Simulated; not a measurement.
# Bands by layer and vacuum level of the (110) face of fcc Ag (8-atom slab), part 2 of 3

How far below the vacuum do the levels of the (110) face of fcc Ag (8-atom slab) lie, and where along the normal do they sit? Spin–orbit coupling is left out of the bands unless a step names it.

What experiments report for this system:
- Band energy, Shockley-type surface state, relative to Fermi level: -0.055 eV (high-resolution photoemission; clean Ag(110) crystal, earlier characterisation; 300 K; surface state, not a bulk band; from the group's earlier home-laboratory measurement, cited to a reference). Quoted in “Natural linewidth analysis of d-band photoemission from Ag(110)”, 2000, arxiv:cond-mat/0010057.

DFT, PBEsol, plane-wave PAW, scalar-relativistic; PAW set soft_1.

So far, work function, upper face (eV): step 3 (relaxing the atoms) 4.31.

### Step 4. Layer-resolved bands, DOS and potential (continued)

A(k,E), middle over k along the path and E. Zero: Fermi level.

Ten even steps from '_' (0.07 eV⁻¹) to '@' (5.29 eV⁻¹), each cell a mean:
```
____________..____________..__....__..______________________
__________..________________..____..__________..____________
____________________________......__________________..______
____________________________....__..____________..____..____
____________________________............::..______..____..__
____________________________..::::::....____..______..____..
____________________________..______________......__....____
......____________________....________________............__
........__________________..____________________..........::
......____....________..............______________..::..::..
==--::::::::::::::----==++==++++==========--::......::::--==
@@%%##****++++++++++++##%%%%%%%%%%******######**======++##%%
**##%%##********##%%@@@@%%########**++++====++****++++####**
******######%%%%%%####**++==----++****========++**##%%##****
####%%@@@@%%####******==--------==++####**++++**%%@@%%######
@@%%%%%%@@@@%%%%##++================++##@@@@@@@@@@@@@@@@@@@@
======----++**####**++++++++****======++##%%%%@@%%%%##**====
======--========++##@@####**++++++****##**++++++++******++++
++++++++++========--==**##******######++==--------::--==++++
::::--::............::....::----::..............______....::
____......______....________________________________________
________..........__________________________________________
```
Columns: k along the path (Å⁻¹) from 0 to 3.71; rows upwards: E (eV) from -7.7 to 2.03.

Peaks of A(k,E) at the labelled points: for each region the eleven nearest the zero at most, each over 6 % of that point's highest, and the highest may be left out; weight and spread sum the levels within three half widths or 0.3 eV, so near peaks share levels. Peaks of the spectral function, the first 40 of 103 rows:

| point | weight on | E (eV) | A (1/eV) | weight near the peak | rms spread of levels (eV) |
| --- | --- | --- | --- | --- | --- |
| X | total | -6.06 | 7.985 | 10 | 0.333 |
| X | total | -5.54 | 8.466 | 8 | 0.265 |
| X | total | -4.78 | 15.68 | 12 | 0.154 |
| X | total | -4.14 | 11.25 | 14 | 0.362 |
| X | total | -2.98 | 15.13 | 14 | 0.233 |
| X | total | -1.7 | 4.067 | 2 | 0 |
| X | total | -0.28 | 3.502 | 2 | 0 |
| X | total | 1.56 | 3.319 | 2 | 0 |
| X | top | -6.04 | 1.671 | 2.195 | 0.318 |
| X | top | -5.52 | 2.226 | 1.5 | 0.2 |
| X | top | -4.76 | 3.475 | 3.377 | 0.24 |
| X | top | -4.5 | 3.349 | 3.868 | 0.278 |
| X | top | -4.14 | 2.99 | 3.876 | 0.363 |
| X | top | -3.82 | 2.606 | 3.015 | 0.328 |
| X | top | -2.94 | 4.179 | 3.595 | 0.222 |
| X | top | -1.7 | 1.056 | 0.513 | 0 |
| X | top | -0.28 | 1.066 | 0.614 | 0 |
| X | top | 1.56 | 1.406 | 0.861 | 0 |
| X | middle | -6.32 | 2.946 | 2.804 | 0.18 |
| X | middle | -6.02 | 3.285 | 4.027 | 0.326 |
| X | middle | -5.58 | 2.868 | 2.815 | 0.244 |
| X | middle | -4.78 | 6.121 | 4.368 | 0.141 |
| X | middle | -4.14 | 3.924 | 4.22 | 0.348 |
| X | middle | -3.06 | 5.114 | 5.367 | 0.291 |
| X | middle | -1.7 | 1.572 | 0.807 | 0 |
| X | middle | -0.28 | 0.947 | 0.53 | 0 |
| Γ | total | -6.9 | 2.614 | 2 | 0.271 |
| Γ | total | -6.08 | 6.385 | 6 | 0.253 |
| Γ | total | -4.62 | 13.56 | 17 | 0.334 |
| Γ | total | -4.2 | 13.79 | 17 | 0.346 |
| Γ | total | -3.86 | 12.41 | 15 | 0.294 |
| Γ | total | -3 | 9.967 | 11 | 0.308 |
| Γ | total | -1.86 | 2.393 | 1 | 0 |
| Γ | total | -0.36 | 1.857 | 1 | 0 |
| Γ | total | 1.54 | 1.989 | 2 | 0.233 |
| Γ | total | 1.98 | 1.997 | 2 | 0.233 |
| Γ | top | -6.02 | 1.601 | 1.355 | 0.215 |
| Γ | top | -5.74 | 1.546 | 1.751 | 0.307 |
| Γ | top | -4.58 | 3.485 | 4.123 | 0.295 |
| Γ | top | -4.24 | 3.857 | 4.723 | 0.353 |

The DOS has structure finer than the step of the table below, so its rows give means over 0.5 eV, whole bins alone (the curve runs from -9.53 to 4.58 eV). Peaks (eV: height): total -5.83: 21.5, -4.53: 28.4, -3.02: 29.7; Ag 4d -4.53: 27.2, -3.02: 29.0; Ag 5s -6.03: 2.88, -1.62: 1.57, -0.33: 1.74, 1.57: 1.52; Ag 5p* 3.38: 2.02.

* holds the states left over by the projection beside any projected weight of its own. DOS against E, zero at the Fermi level; means over each step; values in states/eV/cell:

| E (eV) | total | Ag 4d | Ag 5s | Ag 5p* |
| --- | --- | --- | --- | --- |
| -8.5 | 0 | 0 | 0 | 0 |
| -8.0 | 0.0202 | 1.0e-4 | 0.0200 | 1.1e-4 |
| -7.5 | 0.377 | 0.00434 | 0.369 | 0.00273 |
| -7.0 | 0.728 | 0.0427 | 0.677 | 0.00826 |
| -6.5 | 3.81 | 2.37 | 1.42 | 0.0238 |
| -6.0 | 17.9 | 15.3 | 2.57 | 0.0921 |
| -5.5 | 18.0 | 16.7 | 1.16 | 0.138 |
| -5.0 | 22.2 | 21.1 | 0.930 | 0.169 |
| -4.5 | 25.9 | 24.7 | 0.981 | 0.231 |
| -4.0 | 22.7 | 21.8 | 0.703 | 0.191 |
| -3.5 | 24.1 | 23.4 | 0.563 | 0.133 |
| -3.0 | 26.2 | 25.5 | 0.619 | 0.0760 |
| -2.5 | 5.05 | 4.26 | 0.736 | 0.0453 |
| -2.0 | 1.50 | 0.653 | 0.791 | 0.0575 |
| -1.5 | 2.27 | 0.786 | 1.34 | 0.140 |
| -1.0 | 1.84 | 0.483 | 1.16 | 0.193 |
| -0.5 | 1.99 | 0.418 | 1.27 | 0.306 |
| 0.0 | 2.53 | 0.383 | 1.50 | 0.650 |
| 0.5 | 2.06 | 0.257 | 1.15 | 0.660 |
| 1.0 | 2.31 | 0.241 | 1.19 | 0.876 |
| 1.5 | 2.68 | 0.212 | 1.30 | 1.16 |
| 2.0 | 2.76 | 0.157 | 1.11 | 1.49 |
| 2.5 | 2.51 | 0.124 | 0.892 | 1.50 |
| 3.0 | 2.29 | 0.0924 | 0.728 | 1.47 |
| 3.5 | 2.34 | 0.0779 | 0.579 | 1.69 |
| 4.0 | 2.10 | 0.0968 | 0.765 | 1.24 |

This run's widths, added to any smearing of the DOS itself: Gaussian 0.3 eV, Lorentzian 0.2 eV plus 0.08 an eV of depth. Table of intensity by binding energy, zero at the Fermi level; values in % of the maximum within 13 eV:

| binding energy (eV) | 21.2 eV | 40.8 eV | 60 eV | 1486.7 eV | 5950 eV |
| --- | --- | --- | --- | --- | --- |
| -1.0 | 1.25 | 1.19 | 1.19 | 1.29 | 1.51 |
| -0.5 | 1.64 | 1.54 | 1.54 | 1.71 | 2.23 |
| 0.0 | 3.17 | 2.74 | 2.76 | 3.58 | 7.52 |
| 0.5 | 4.63 | 4.08 | 4.12 | 5.37 | 11.3 |
| 1.0 | 5.92 | 5.45 | 5.49 | 6.67 | 12.1 |
| 1.5 | 8.72 | 8.19 | 8.23 | 9.56 | 15.2 |
| 2.0 | 13.5 | 12.9 | 13.0 | 14.1 | 17.9 |
| 2.5 | 37.4 | 36.4 | 36.4 | 38.0 | 40.5 |
| 3.0 | 92.8 | 91.7 | 91.7 | 93.1 | 93.6 |
| 3.5 | 99.4 | 99.5 | 99.5 | 99.4 | 99.5 |
| 4.0 | 96.4 | 95.8 | 95.8 | 96.6 | 97.4 |
| 4.5 | 95.9 | 92.1 | 92.1 | 97.1 | 98.9 |
| 5.0 | 84.6 | 79.6 | 79.6 | 86.3 | 88.8 |
| 5.5 | 68.2 | 61.0 | 61.1 | 70.7 | 75.1 |
| 6.0 | 50.2 | 42.0 | 42.1 | 53.4 | 60.3 |
| 6.5 | 22.9 | 18.9 | 18.9 | 24.8 | 30.3 |
| 7.0 | 9.45 | 8.07 | 8.09 | 10.3 | 13.7 |
| 7.5 | 5.15 | 4.51 | 4.52 | 5.59 | 7.48 |
| 8.0 | 3.34 | 2.97 | 2.97 | 3.56 | 4.44 |
| 8.5 | 2.37 | 2.13 | 2.13 | 2.50 | 2.94 |
| 9.0 | 1.79 | 1.62 | 1.62 | 1.87 | 2.14 |
| 9.5 | 1.41 | 1.28 | 1.28 | 1.47 | 1.65 |

Maxima picked by a test of local sharpness, so broad peaks and shoulders can be missing; peaks within 0.45 eV of a curve's cut are left out. Valence peaks, by row:

| photon energy (eV) | binding energy (eV) | height (% of the maximum within 13 eV) | main shell | its share (%) |
| --- | --- | --- | --- | --- |
| 21.2 | 4.45 | 96.14 | Ag 4d | 99.75 |
| 21.2 | 3.3 | 100 | Ag 4d | 99.85 |
| 40.8 | 3.3 | 100 | Ag 4d | 99.96 |
| 60 | 3.3 | 100 | Ag 4d | 99.94 |
| 1487 | 4.45 | 97.27 | Ag 4d | 99.22 |
| 1487 | 3.3 | 100 | Ag 4d | 99.46 |
| 5950 | 4.5 | 98.97 | Ag 4d | 94.62 |
| 5950 | 3.3 | 100 | Ag 4d | 96.28 |
| 5950 | 0.35 | 11.82 | Ag 5s | 63 |

From the Fermi level. Table of planar mean, electrostatic potential by z:

z (Å), planar mean, electrostatic potential (eV) and a bar from the least value:
```
      0.0       4.31 ##############################
      0.5       4.31 ##############################
      1.0       4.31 ##############################
      1.5       4.31 ##############################
      2.0       4.31 ##############################
      2.5       4.31 ##############################
      3.0       4.31 ##############################
      3.5       4.31 ##############################
      4.0       4.28 ##############################
      4.5       4.21 ##############################
      5.0       3.95 #############################
      5.5       3.00 ###########################
      6.0      -1.41 ###############
      6.5      -4.81 ######
      7.0      -6.34 ##
      7.5      -7.09 
      8.0      -5.53 ####
      8.5      -5.31 #####
      9.0      -5.33 #####
      9.5      -5.45 ####
     10.0      -6.34 ##
     10.5      -5.87 ###
     11.0      -5.49 ####
     11.5      -5.78 ###
     12.0      -5.56 ####
     12.5      -5.68 ####
     13.0      -6.52 ##
     13.5      -5.58 ####
     14.0      -5.42 ####
     14.5      -5.30 #####
     15.0      -5.49 ####
     15.5      -6.58 #
     16.0      -6.89 #
     16.5      -5.02 #####
     17.0      -2.61 ############
     17.5       2.50 #########################
     18.0       3.84 #############################
     18.5       4.18 ##############################
     19.0       4.27 ##############################
     19.5       4.30 ##############################
     20.0       4.31 ##############################
     20.5       4.31 ##############################
     21.0       4.31 ##############################
     21.5       4.31 ##############################
     22.0       4.31 ##############################
     22.5       4.31 ##############################
```

Shapes are the site's partial DOS without matrix elements, which overweights lines from ligand s bands. Intensity, Ag L-beta2 against emission energy less the core level's binding energy, zero at the Fermi level; read off at these points:

emission energy less the core level's binding energy (eV), intensity, Ag L-beta2 (% of the unpolarised maximum) and a bar:
```
    -9.53       10.5 #
    -9.22       11.9 #
    -8.93       13.6 ##
    -8.62       15.7 ##
    -8.32       18.2 ###
    -8.03       21.3 ####
    -7.72       25.2 #####
    -7.42       30.0 #######
    -7.12       35.9 #########
    -6.83       43.0 ###########
    -6.62       48.3 #############
    -6.33       56.8 ################
    -6.03       65.8 ###################
    -5.72       74.5 ######################
    -5.42       82.5 ########################
    -5.12       89.4 ###########################
    -4.83       94.8 ############################
    -4.53       98.3 #############################
    -4.22       99.9 ##############################
    -4.12      100.0 ##############################
    -3.92       99.3 ##############################
    -3.62       96.4 #############################
    -3.33       91.0 ###########################
    -3.02       83.4 #########################
    -2.73       73.9 #####################
    -2.42       63.7 ##################
    -2.12       53.8 ###############
    -1.82       44.9 ############
    -1.52       37.4 #########
    -1.32       33.2 ########
    -1.02       27.9 ######
    -0.72       23.6 #####
    -0.42       20.2 ####
    -0.12       17.3 ###
    -0.03       16.5 ##
     0.17       15.0 ##
     0.47       13.1 #
     0.78       11.4 #
     1.07       10.1 
     1.38        9.0
```

The spectra weight each projected shell by its atomic cross section (Dirac–Hartree–Slater) and angular factor, for linear light with the analyser at 0° from the polarisation. Broadening, on top of any smearing of the DOS itself: a Gaussian of 0.3 eV and a Lorentzian of 0.2 eV plus 0.08 times the binding energy (full widths), Fermi edge at 300 K. Each atom is damped by exp[−depth/(λ cos θ)], θ = 60° from the normal, λ from the universal curve. Curves are cut 10 eV under the photon energy, above any shell that the free atom's threshold puts out of reach, or at the lower edge of the window: 9.6 eV at 21.2 eV, 9.6 eV at 40.8 eV, 9.6 eV at 60 eV, 9.6 eV at 1486.7 eV and 9.6 eV at 5950 eV. A star in tables and legends marks shells that hold the states left over by the projection (1.1 % of the filled ones), a stand-in for orbitals that the files don't project on. Dipole terms alone, which is rough above 3 keV; no background, satellites or final-state effects.

Share of each shell in the spectrum's area (%), by photon energy:

| shell | 21.2 eV | 40.8 eV | 60 eV | 1486.7 eV | 5950 eV |
| --- | --- | --- | --- | --- | --- |
| Ag 5s | 0.2 | 0.1 | 0.2 | 1.7 | 11.4 |
| Ag 4d | 99.6 | 99.9 | 99.8 | 98.2 | 88.4 |

Regions along c: top from 14.4 to 20.4 Å, middle from 9.5 to 13.6 Å.

States with weight above 0.08 nearest the zero at X of the zone, within the window kept, -7.7 to 2.0 eV (levels that the program groups as degenerate share a row):

| E (eV) | weight, total | weight, top | weight, middle |
| --- | --- | --- | --- |
| -3.33 | 2.00 | 0.47 | 0.72 |
| -3.22 | 2.00 | 0.24 | 1.00 |
| -3.05 | 2.00 | 0.41 | 1.05 |
| -2.96 | 2.00 | 0.71 | 0.44 |
| -2.94 | 2.00 | 0.53 | 0.61 |
| -2.86 | 2.00 | 0.71 | 0.28 |
| -2.55 | 2.00 | 0.52 | 0.71 |
| -1.69 | 2.00 | 0.51 | 0.81 |
| -0.29 | 2.00 | 0.61 | 0.53 |
| 1.55 | 2.00 | 0.86 | 0.14 |

States with weight above 0.08 nearest the zero at Y of the zone, within the window kept, -7.7 to 2.0 eV (levels that the program groups as degenerate share a row):

| E (eV) | weight, total | weight, top | weight, middle |
| --- | --- | --- | --- |
| -3.19 | 2.00 | 0.60 | 0.73 |
| -3.09 | 2.00 | 0.57 | 0.69 |
| -2.94 | 2.00 | 0.43 | 0.71 |
| -2.91 | 2.00 | 0.70 | 0.35 |
| -2.77 | 2.00 | 0.43 | 0.75 |
| -2.73 | 2.00 | 0.41 | 0.83 |
| -0.43 | 2.00 | 0.26 | 1.12 |
| 0.04 | 2.00 | 0.60 | 0.40 |
| 0.75 | 2.00 | 0.58 | 0.77 |
| 1.67 | 2.00 | 0.59 | 0.54 |

States with weight above 0.08 nearest the zero at S of the zone, within the window kept, -7.7 to 2.0 eV (levels that the program groups as degenerate share a row):

| E (eV) | weight, total | weight, top | weight, middle |
| --- | --- | --- | --- |
| -3.80 | 2.00 | 0.71 | 0.39 |
| -3.79 | 2.00 | 0.69 | 0.57 |
| -3.62 | 2.00 | 0.43 | 0.63 |
| -3.15 | 2.00 | 0.44 | 0.83 |
| -2.95 | 2.00 | 0.07 | 1.49 |
| -2.90 | 2.00 | 0.66 | 0.38 |
| -2.85 | 2.00 | 0.85 | 0.14 |
| -2.72 | 2.00 | 0.50 | 0.68 |
| 0.01 | 2.00 | 0.38 | 0.93 |
| 1.38 | 2.00 | 0.65 | 0.41 |

The largest force component on a free atom is 0.024 eV/Å, so the atoms are at rest for these settings too. At the Fermi level the DOS is 2.66 states/eV a cell.

Measured cost: 20 s on 8 threads of Arm Neoverse V2, shared host (SCF, states at listed k-points and DOS, PBEsol, Ag, 8 atoms, k-mesh 10×14×1, cutoff 420 eV).

(Continued in part 3 of 3.)

[Logs are printed without paths, hosts, clocks, repeated set-up lines and the standing remarks that a program may print on its own settings, such as how far it seeks lower states.]

[Hosts, paths, dates, database ids (printed as entryN), source tags and the programs' standing remarks are cut or masked in the printed files.]

[Maps of the electrostatic potential energy from the program leave out the sawtooth potential of an applied field or a dipole correction, so their vacuum need not be flat; work functions include it.]
